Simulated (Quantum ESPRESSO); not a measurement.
# CaSe (Fm-3m): potentials for phonons, part 2 of 3

Wanted: the same phonon run on CaSe (Fm-3m) at several levels.

Quantum ESPRESSO 7.5; DFT LDA, scalar-relativistic, plane waves, GBRV ultrasoft pseudopotentials.

So far. Step 2 (A probe with smearing): A gap of 1.9 eV opens on this mesh, so the crystal is taken as an insulator; the start stands at -3.1 GPa. Step 4 (Ground state): The cell stands at -0.005 GPa, close enough for phonons.

The database entry behind the starting cell differs from later determinations by our own check (0.1 to 0.3 % short, probably kX units), so it need not match the best structure at ambient conditions.

**5. Linear response at Γ**

At q = 0 one unit cell holds all displacements; symmetry groups them into irreducible representations that are solved one by one. The response to a field gives ε∞ and the Born charges, which polar modes need.

Contents of ph.in:

```
phonons
&inputph
   prefix = 'x'
   outdir = './tmp'
   fildyn = 'g.dyn'
   tr2_ph = 1.0d-18
   epsil = .true.
/
0.000000000000 0.000000000000 0.000000000000
```

Launch:

```sh
> OMP_NUM_THREADS=1 mpirun -n 4 ph.x -nk 4 -in ph.in > ph.out
```

The log of the run:

```text
[banners, grids, parts of the stress and lines that vanish by symmetry left out]
[banner, memory and clock lines left out]
Program PHONON v.7.5

     ./tmp/x.save/

     IMPORTANT: XC functional enforced from input :
     Exchange-correlation= PZ
                           (   1   1   0   0   0   0   0)
     Any further DFT definition will be discarded
     Please, verify this is what you really want

     G-vector sticks info

     Reading collected, re-writing distributed wavefunctions in ./tmp/

     Number and degeneracy of irreps per q-point
       N         xq(1)         xq(2)         xq(3)   N irreps
       1   0.000000000   0.000000000   0.000000000       2
        3   3

     Calculation of q =    0.0000000   0.0000000   0.0000000

     phonons

     bravais-lattice index     =            0
     lattice parameter (alat)  =       7.7385  a.u.
     unit-cell volume          =     327.6900 (a.u.)^3
     number of atoms/cell      =            2
     number of atomic types    =            2
     kinetic-energy cut-off    =      40.0000  Ry
     charge density cut-off    =     240.0000  Ry
     convergence threshold     =      1.0E-18
     beta                      =       0.7000
     number of iterations used =            4
     Exchange-correlation= PZ
                           (   1   1   0   0   0   0   0)

     celldm(1)=    7.73855  celldm(2)=    0.00000  celldm(3)=    0.00000
     celldm(4)=    0.00000  celldm(5)=    0.00000  celldm(6)=    0.00000

     crystal axes: (cart. coord. in units of alat)
               a(1) = (  0.0000  0.7071  0.7071 )
               a(2) = (  0.7071  0.0000  0.7071 )
               a(3) = (  0.7071  0.7071  0.0000 )

     reciprocal axes: (cart. coord. in units 2 pi/alat)
               b(1) = ( -0.7071  0.7071  0.7071 )
               b(2) = (  0.7071 -0.7071  0.7071 )
               b(3) = (  0.7071  0.7071 -0.7071 )

     Atoms inside the unit cell:

     Cartesian axes

     site n.  atom      mass           positions (alat units)
        1  Ca     40.0780   tau(    1) = (    0.00000    0.00000    0.00000  )
        2  Se     78.9710   tau(    2) = (    0.70711    0.70711    0.70711  )

     Computing dynamical matrix for
                    q = (   0.0000000   0.0000000   0.0000000 )

     49 Sym.Ops. (with q -> -q+G )

     G cutoff =  364.0578  (  20539 G-vectors)     FFT grid: ( 40, 40, 40)
     G cutoff =  242.7052  (  11191 G-vectors)  smooth grid: ( 32, 32, 32)
     number of k points=    29
                       cart. coord. in units 2pi/alat
        k(    1) = (   0.0000000   0.0000000   0.0000000), wk =   0.0039062
        k(    2) = (   0.0883883   0.0883883  -0.0883883), wk =   0.0312500
        k(    3) = (   0.1767767   0.1767767  -0.1767767), wk =   0.0312500
        [... further k-points left out ...]

     PseudoPot. # 1 for Ca read from file:
     ./pseudo/Ca.upf
     Pseudo is Ultrasoft + core correction, Zval = 10.0
     Using radial grid of  845 points,  6 beta functions with:
                l(1) =   0
                l(2) =   0
                l(3) =   1
                l(4) =   1
                l(5) =   2
                l(6) =   2
     Q(r) pseudized with  8 coefficients,  rinner =    1.500   1.500   1.500
                                                       1.500   1.500

     PseudoPot. # 2 for Se read from file:
     ./pseudo/Se.upf
     Pseudo is Ultrasoft + core correction, Zval =  6.0
     Using radial grid of  877 points,  6 beta functions with:
                l(1) =   0
                l(2) =   0
                l(3) =   1
                l(4) =   1
                l(5) =   2
                l(6) =   2
     Q(r) pseudized with  8 coefficients,  rinner =    1.300   1.300   1.300
                                                       1.300   1.300

     Mode symmetry, O_h (m-3m)  point group:

     Electric field:
     Dielectric constant
     Born effective charges as d Force / d E

     Atomic displacements:
     There are    2 irreducible representations

     Representation     1      3 modes -  To be done

     Representation     2      3 modes -  To be done

     Alpha used in Ewald sum =   2.4000

     Electric Fields Calculation

      iter #   1   av.it.:   6.8
      thresh= 1.000E-02 alpha_mix =  0.700 |ddv_scf|^2 =  2.580E-07

      iter #   2   av.it.:  15.1
      thresh= 5.079E-05 alpha_mix =  0.700 |ddv_scf|^2 =  1.783E-08

      iter #   3   av.it.:  14.3
      thresh= 1.335E-05 alpha_mix =  0.700 |ddv_scf|^2 =  1.600E-10

      iter #   4   av.it.:  15.5
      thresh= 1.265E-06 alpha_mix =  0.700 |ddv_scf|^2 =  1.746E-11

      iter #   5   av.it.:  14.9
      thresh= 4.179E-07 alpha_mix =  0.700 |ddv_scf|^2 =  1.958E-13

      iter #   6   av.it.:  14.5
      thresh= 4.425E-08 alpha_mix =  0.700 |ddv_scf|^2 =  1.073E-15

      iter #   7   av.it.:  15.0
      thresh= 3.276E-09 alpha_mix =  0.700 |ddv_scf|^2 =  3.207E-17

      iter #   8   av.it.:  14.9
      thresh= 5.663E-10 alpha_mix =  0.700 |ddv_scf|^2 =  5.063E-20

     End of electric fields calculation

          Dielectric constant in cartesian axis

          (       6.080290250      -0.000000000      -0.000000000 )
          (       0.000000000       6.080290250      -0.000000000 )
          (      -0.000000000      -0.000000000       6.080290250 )

          Effective charges (d Force / dE) in cartesian axis without acoustic sum rule applied (asr)

           atom    1  Ca    Mean Z*:        2.35372
      Ex  (        2.35372       -0.00000        0.00000 )
      Ey  (       -0.00000        2.35372       -0.00000 )
      Ez  (        0.00000        0.00000        2.35372 )
           atom    2  Se    Mean Z*:       -2.36168
      Ex  (       -2.36168        0.00000        0.00000 )
      Ey  (        0.00000       -2.36168       -0.00000 )
      Ez  (        0.00000       -0.00000       -2.36168 )

          Effective charges Sum: Mean:       -0.00796
             -0.00796        0.00000        0.00000
              0.00000       -0.00796        0.00000
              0.00000       -0.00000       -0.00796

          Effective charges (d Force / dE) in cartesian axis with asr applied:
           atom    1  Ca    Mean Z*:        2.35770
      E*x (        2.35770       -0.00000        0.00000 )
      E*y (       -0.00000        2.35770        0.00000 )
      E*z (       -0.00000        0.00000        2.35770 )
           atom    2  Se    Mean Z*:       -2.35770
      E*x (       -2.35770        0.00000       -0.00000 )
      E*y (        0.00000       -2.35770       -0.00000 )
      E*z (        0.00000       -0.00000       -2.35770 )

     Representation #   1 modes #   1   2   3

     Self-consistent Calculation

      iter #   1   av.it.:   5.8
      thresh= 1.000E-02 alpha_mix =  0.700 |ddv_scf|^2 =  9.757E-08

      iter #   2   av.it.:  15.5
      thresh= 3.124E-05 alpha_mix =  0.700 |ddv_scf|^2 =  8.025E-09

      iter #   3   av.it.:  15.6
      thresh= 8.958E-06 alpha_mix =  0.700 |ddv_scf|^2 =  5.055E-10

      iter #   4   av.it.:  16.0
      thresh= 2.248E-06 alpha_mix =  0.700 |ddv_scf|^2 =  1.057E-11

      iter #   5   av.it.:  15.6
      thresh= 3.251E-07 alpha_mix =  0.700 |ddv_scf|^2 =  2.404E-13

      iter #   6   av.it.:  15.6
      thresh= 4.903E-08 alpha_mix =  0.700 |ddv_scf|^2 =  1.289E-15

[...]
End of self-consistent calculation

     Convergence has been achieved

     Representation #   2 modes #   4   5   6

     Self-consistent Calculation

[...]
iter #   2   av.it.:  15.2
      thresh= 1.099E-04 alpha_mix =  0.700 |ddv_scf|^2 =  1.852E-07

      iter #   3   av.it.:  15.9
      thresh= 4.304E-05 alpha_mix =  0.700 |ddv_scf|^2 =  6.033E-10

      iter #   4   av.it.:  16.0
      thresh= 2.456E-06 alpha_mix =  0.700 |ddv_scf|^2 =  2.404E-11

      iter #   5   av.it.:  15.0
      thresh= 4.903E-07 alpha_mix =  0.700 |ddv_scf|^2 =  2.263E-13

      iter #   6   av.it.:  16.3
      thresh= 4.757E-08 alpha_mix =  0.700 |ddv_scf|^2 =  4.437E-16

      iter #   7   av.it.:  15.5
      thresh= 2.106E-09 alpha_mix =  0.700 |ddv_scf|^2 =  2.040E-17

      iter #   8   av.it.:  16.0
      thresh= 4.517E-10 alpha_mix =  0.700 |ddv_scf|^2 =  2.399E-20

     End of self-consistent calculation

     Convergence has been achieved

     Number of q in the star =    1
     List of q in the star:
          1   0.000000000   0.000000000   0.000000000

          Dielectric constant in cartesian axis

          (       6.080290250      -0.000000000      -0.000000000 )
          (       0.000000000       6.080290250      -0.000000000 )
          (      -0.000000000      -0.000000000       6.080290250 )

          Effective charges (d Force / dE) in cartesian axis without acoustic sum rule applied (asr)

           atom    1  Ca    Mean Z*:        2.35372
      Ex  (        2.35372       -0.00000        0.00000 )
      Ey  (       -0.00000        2.35372       -0.00000 )
      Ez  (        0.00000        0.00000        2.35372 )
           atom    2  Se    Mean Z*:       -2.36168
      Ex  (       -2.36168        0.00000        0.00000 )
      Ey  (        0.00000       -2.36168       -0.00000 )
      Ez  (        0.00000       -0.00000       -2.36168 )

          Effective charges Sum: Mean:       -0.00796
             -0.00796        0.00000        0.00000
              0.00000       -0.00796        0.00000
              0.00000       -0.00000       -0.00796

          Effective charges (d Force / dE) in cartesian axis with asr applied:
           atom    1  Ca    Mean Z*:        2.35770
      E*x (        2.35770       -0.00000        0.00000 )
      E*y (       -0.00000        2.35770        0.00000 )
      E*z (       -0.00000        0.00000        2.35770 )
           atom    2  Se    Mean Z*:       -2.35770
      E*x (       -2.35770        0.00000       -0.00000 )
      E*y (        0.00000       -2.35770       -0.00000 )
      E*z (        0.00000       -0.00000       -2.35770 )

     Diagonalizing the dynamical matrix

     q = (    0.000000000   0.000000000   0.000000000 )

 **************************************************************************
     freq (    1) =      -0.248562 [THz] =      -8.291134 [cm-1]
     freq (    2) =      -0.248562 [THz] =      -8.291134 [cm-1]
     freq (    3) =      -0.248562 [THz] =      -8.291134 [cm-1]
     freq (    4) =       5.745479 [THz] =     191.648564 [cm-1]
     freq (    5) =       5.745479 [THz] =     191.648564 [cm-1]
     freq (    6) =       5.745479 [THz] =     191.648564 [cm-1]
 **************************************************************************

     Mode symmetry, O_h (m-3m)  point group:

     freq (   1-   3) =         -8.3  [cm-1]   --> T_1u G_15  G_4- I
     freq (   4-   6) =        191.6  [cm-1]   --> T_1u G_15  G_4- I
```

The job ended after 61 s (4 MPI ranks of Arm Neoverse V1, shared host; 4 min of CPU time).

Numbers from this step:

- miss of the charge sum rule: 0.007960 e
- largest acoustic frequency at the zone centre before the sum rule: -8.29 cm⁻¹
- highest optical zone-centre mode (no LO-TO term): 191.7 cm⁻¹
- lowest optical zone-centre mode: 191.7 cm⁻¹
- mean high-frequency dielectric constant: 6.080
- largest Born charge in size (third of the trace): 2.362 e

Born charge (rows field, columns displacement), before the sum rule (e), principal values of the symmetric part by kind of site:

| atom | atoms with these values | low | middle | high | mean |
| --- | --- | --- | --- | --- | --- |
| Ca1 | 1 | 2.35 | 2.35 | 2.35 | 2.35 |
| Se2 | 1 | -2.36 | -2.36 | -2.36 | -2.36 |

In full for Ca1:

```
2.35 0.00 0.00
0.00 2.35 0.00
0.00 0.00 2.35
```

High-frequency dielectric tensor:

```
6.08 0.00 0.00
0.00 6.08 0.00
0.00 0.00 6.08
```

The acoustic modes at Γ come out as far as 8.3 cm⁻¹ from zero, where they should vanish, a small numerical error; the Born charges miss their sum rule by 0.0080 e, which is good.

**6. Modes with the sum rule**

A rigid shift of the crystal must cost nothing, but grids and finite bases break this; the acoustic sum rule is imposed before the matrix is diagonalised again. With Born charges the intensities follow, and the static dielectric tensor.

Contents of dynmat.in:

```
&input
   fildyn = 'g.dyn'
   asr = 'simple'
   fileig = 'dynmat.eig'
   lperm = .true.
/
```

Launch:

```sh
> dynmat.x -in dynmat.in > dynmat.out
```

The log of the run:

```text
[banner, memory and clock lines left out]
Program DYNMAT v.7.5

     Reading Dynamical Matrix from file g.dyn
     ...Force constants read
     ...epsilon and Z* read
     A direction for q was not specified:TO-LO splitting will be absent

     Polarizability (A^3 units)
     multiply by 0.371274 for Clausius-Mossotti correction
        19.631127    0.000000   -0.000000
        -0.000000   19.631127   -0.000000
        -0.000000   -0.000000   19.631127

     IR activities are in (D/A)^2/amu units

# mode   [cm-1]    [THz]      IR
    1     -0.00   -0.0000    0.0000
    2     -0.00   -0.0000    0.0000
    3     -0.00   -0.0000    0.0000
    4    191.88    5.7524    4.8239
    5    191.88    5.7524    4.8239
    6    191.88    5.7524    4.8239

Electronic dielectric permittivity tensor (relative, adimensional)
         6.080290    0.000000   -0.000000
        -0.000000    6.080290   -0.000000
        -0.000000   -0.000000    6.080290

 ... with zone-center polar mode contributions
        11.835065    0.000000    0.000000
         0.000000   11.835065    0.000000
         0.000000    0.000000   11.835065
```

Run time: 0.46 s. Hardware: 1 thread.

Read from the output:

| Property | Result |
| --- | --- |
| highest optical zone-centre mode (no LO-TO term) | 191.9 cm⁻¹ |
| lowest optical zone-centre mode | 191.9 cm⁻¹ |
| mean static dielectric constant | 11.84 |

Unit eigenvectors of the mass-weighted matrix after the sum rule; no LO-TO term. The modes at Γ (shares of kinetic energy by element, %):

| mode | frequency (cm⁻¹) | symmetry | Ca % | Se % |
| --- | --- | --- | --- | --- |
| 1 | 0.0 | acoustic | 34 | 66 |
| 2 | 0.0 | acoustic | 34 | 66 |
| 3 | 0.0 | acoustic | 34 | 66 |
| 4 | 191.9 | T1u | 66 | 34 |
| 5 | 191.9 | T1u | 66 | 34 |
| 6 | 191.9 | T1u | 66 | 34 |

Displacements in mode 5 (191.9 cm⁻¹), the largest set to 1:
```
Ca1  0.00  0.00  1.00
Se2  0.00  0.00 -0.51
```

Degenerate modes summed, no LO-TO term. Lines of the infrared spectrum (strongest = 100):

| position (cm⁻¹) | lines merged | label | IR intensity, relative |
| --- | --- | --- | --- |
| 192 | 3 | T1u | 100 |

Static dielectric tensor (ions relaxed, fixed cell):

```
11.84  0.00  0.00
 0.00 11.84  0.00
 0.00  0.00 11.84
```

The rule moves no optical mode by more than 0.3 cm⁻¹.

**7. The LO-TO splitting (1 0 0)**

A longitudinal polar mode sets up a macroscopic field that stiffens it; the term hangs on the direction from which q goes to zero.

Contents of dynmat.in:

```
&input
   fildyn = 'g.dyn'
   asr = 'simple'
   fileig = 'dynmat.eig'
   q(1) = 1.0
   q(2) = 0.0
   q(3) = 0.0
/
```

Launch:

```sh
> dynmat.x -in dynmat.in > dynmat.out
```

The log of the run:

```text
[banner, memory and clock lines left out]
Program DYNMAT v.7.5

     Reading Dynamical Matrix from file g.dyn
     ...Force constants read
     ...epsilon and Z* read

     Polarizability (A^3 units)
     multiply by 0.371274 for Clausius-Mossotti correction
        19.631127    0.000000   -0.000000
        -0.000000   19.631127   -0.000000
        -0.000000   -0.000000   19.631127

     IR activities are in (D/A)^2/amu units

# mode   [cm-1]    [THz]      IR
    1     -0.00   -0.0000    0.0000
    2     -0.00   -0.0000    0.0000
    3      0.00    0.0000    0.0000
    4    191.88    5.7524    4.8239
    5    191.88    5.7524    4.8239
    6    267.70    8.0255    4.8239
```

Elapsed: 0.46 s, on 1 thread.

Numbers from this step:

```yaml
highest_mode_moved_by_the_lo_to_term: 267.7 cm⁻¹
```

Zone-centre frequencies as printed; negative means imaginary. Modes:

| mode | frequency (cm⁻¹) |
| --- | --- |
| 1 | 0 |
| 2 | 0 |
| 3 | 0 |
| 4 | 191.9 |
| 5 | 191.9 |
| 6 | 267.7 |

The field moves one mode, from 192 to 268 cm⁻¹; the others stay.

**8. Relaxation, LDA, JTH PAW**

Each level has its own equilibrium cell, and frequencies belong to that cell.

The potential files change with the level, under the same file names as before.

This step: DFT LDA, scalar-relativistic, plane waves, JTH PAW pseudopotentials (Quantum ESPRESSO 7.5).

Contents of relax.in:

```
&control
   calculation = 'vc-relax'
   prefix = 'x'
   outdir = './tmp'
   pseudo_dir = './pseudo'
   tprnfor = .true.
   tstress = .true.
   forc_conv_thr = 2.0d-05
   etot_conv_thr = 1.0d-07
   nstep = 40
/
&system
   ibrav = 0
   nat = 2
   ntyp = 2
   ecutwfc = 40.0
   ecutrho = 200.0
   occupations = 'fixed'
   nbnd = 10
/
&electrons
   conv_thr = 1.0d-11
   mixing_beta = 0.7
   electron_maxstep = 100
/
&ions
/
&cell
   press_conv_thr = 0.2
/
ATOMIC_SPECIES
 Ca     40.0780  Ca.upf
 Se     78.9710  Se.upf
CELL_PARAMETERS angstrom
     0.000000000    2.895646382    2.895646382
     2.895646382    0.000000000    2.895646382
     2.895646382    2.895646382    0.000000000
ATOMIC_POSITIONS crystal
 Ca     0.000000000   0.000000000   0.000000000
 Se     0.500000000   0.500000000   0.500000000
K_POINTS automatic
 8 8 8 0 0 0
```

Launch:

```sh
> OMP_NUM_THREADS=1 mpirun -n 4 pw.x -nk 4 -in relax.in > relax.out
```

The log of the run:

```text
[banners, grids, parts of the stress and lines that vanish by symmetry left out]
[banner, memory and clock lines left out]
Program PWSCF v.7.5

[...]
kinetic-energy cutoff     =      40.0000  Ry
     charge density cutoff     =     200.0000  Ry
     scf convergence threshold =      1.0E-11
[...]
energy convergence thresh.=      1.0E-07
     force convergence thresh. =      2.0E-05
     press convergence thresh. =      2.0E-01
     Exchange-correlation= SLA PW NOGX NOGC
                           (   1   4   0   0   0   0   0)
[...]
48 Sym. Ops., with inversion, found
[...]
number of k points=    29
[...]
End of self-consistent calculation
[...]
highest occupied, lowest unoccupied level (ev):     6.4142    8.1154
!    total energy              =    -313.39643769 Ry
[...]
convergence has been achieved in  14 iterations
[...]
press convergence thresh. =      2.0E-01
     Exchange-correlation= SLA PW NOGX NOGC
                           (   1   4   0   0   0   0   0)
[...]
48 Sym. Ops., with inversion, found
[...]
number of k points=    29
[...]
c_bands:  1 eigenvalues not converged
     c_bands:  1 eigenvalues not converged
     c_bands:  1 eigenvalues not converged
     c_bands:  1 eigenvalues not converged
[...]
End of self-consistent calculation
[...]
highest occupied, lowest unoccupied level (ev):     6.4253    8.1237
!    total energy              =    -313.39643663 Ry
[...]
convergence has been achieved in  17 iterations
[...]
atom    1 type  1   force =     0.00000000   -0.00000000   -0.00000000
     atom    2 type  2   force =     0.00000000   -0.00000000   -0.00000000
     Total force =     0.000000     Total SCF correction =     0.000000
[...]
total   stress  (Ry/bohr**3)                   (kbar)     P=       -0.01
[...]
XML data file, charge density, pseudopotentials, collected wavefunctions
```

Wall time 14 s (4 MPI ranks).

Little changed from the start: no atom moved by 0.005 Å and no cell edge by 0.1 %.

Numbers from this step:

```
volume per atom   : 24.26 Å³
pressure          : -0.001 GPa
gap on the k-mesh : 1.698 eV
```

**9. Self-consistent run for the response, LDA, JTH PAW**

Contents of scf.in:

```
&control
   calculation = 'scf'
   prefix = 'x'
   outdir = './tmp'
   pseudo_dir = './pseudo'
   tprnfor = .true.
   tstress = .true.
/
&system
   ibrav = 0
   nat = 2
   ntyp = 2
   ecutwfc = 40.0
   ecutrho = 200.0
   occupations = 'fixed'
   nbnd = 10
/
&electrons
   conv_thr = 1.0d-12
   mixing_beta = 0.7
   electron_maxstep = 100
/
ATOMIC_SPECIES
 Ca     40.0780  Ca.upf
 Se     78.9710  Se.upf
CELL_PARAMETERS angstrom
     0.000000000    2.894690138    2.894690138
     2.894690138    0.000000000    2.894690138
     2.894690138    2.894690138    0.000000000
ATOMIC_POSITIONS crystal
 Ca     0.000000000   0.000000000   0.000000000
 Se     0.500000000   0.500000000   0.500000000
K_POINTS automatic
 8 8 8 0 0 0
```

Launch:

```sh
> OMP_NUM_THREADS=1 mpirun -n 4 pw.x -nk 4 -in scf.in > scf.out
```

The log of the run:

```text
[banners, grids, parts of the stress and lines that vanish by symmetry left out]
[banner, memory and clock lines left out]
Program PWSCF v.7.5

[...]
kinetic-energy cutoff     =      40.0000  Ry
     charge density cutoff     =     200.0000  Ry
     scf convergence threshold =      1.0E-12
[...]
Exchange-correlation= SLA PW NOGX NOGC
                           (   1   4   0   0   0   0   0)
[...]
48 Sym. Ops., with inversion, found
[...]
number of k points=    29
[...]
End of self-consistent calculation
[...]
highest occupied, lowest unoccupied level (ev):     6.4253    8.1237
!    total energy              =    -313.39643663 Ry
[...]
convergence has been achieved in  14 iterations
[...]
atom    1 type  1   force =     0.00000000    0.00000000    0.00000000
     atom    2 type  2   force =     0.00000000    0.00000000    0.00000000
     Total force =     0.000000     Total SCF correction =     0.000000
[...]
total   stress  (Ry/bohr**3)                   (kbar)     P=       -0.01
[...]
XML data file, charge density, pseudopotentials, collected wavefunctions
```

Run time: 4.4 s. Hardware: 4 MPI ranks.

(Continued in part 3 of 3.)

[Host names and launcher messages were left out of these logs when they were recorded.]

[Logs are printed without paths, hosts, clocks, repeated set-up lines and the standing remarks that a program may print on its own settings, such as how far it seeks lower states.]

[Hosts, paths, dates, database ids (printed as entryN), source tags and the programs' standing remarks are cut or masked in the printed files.]
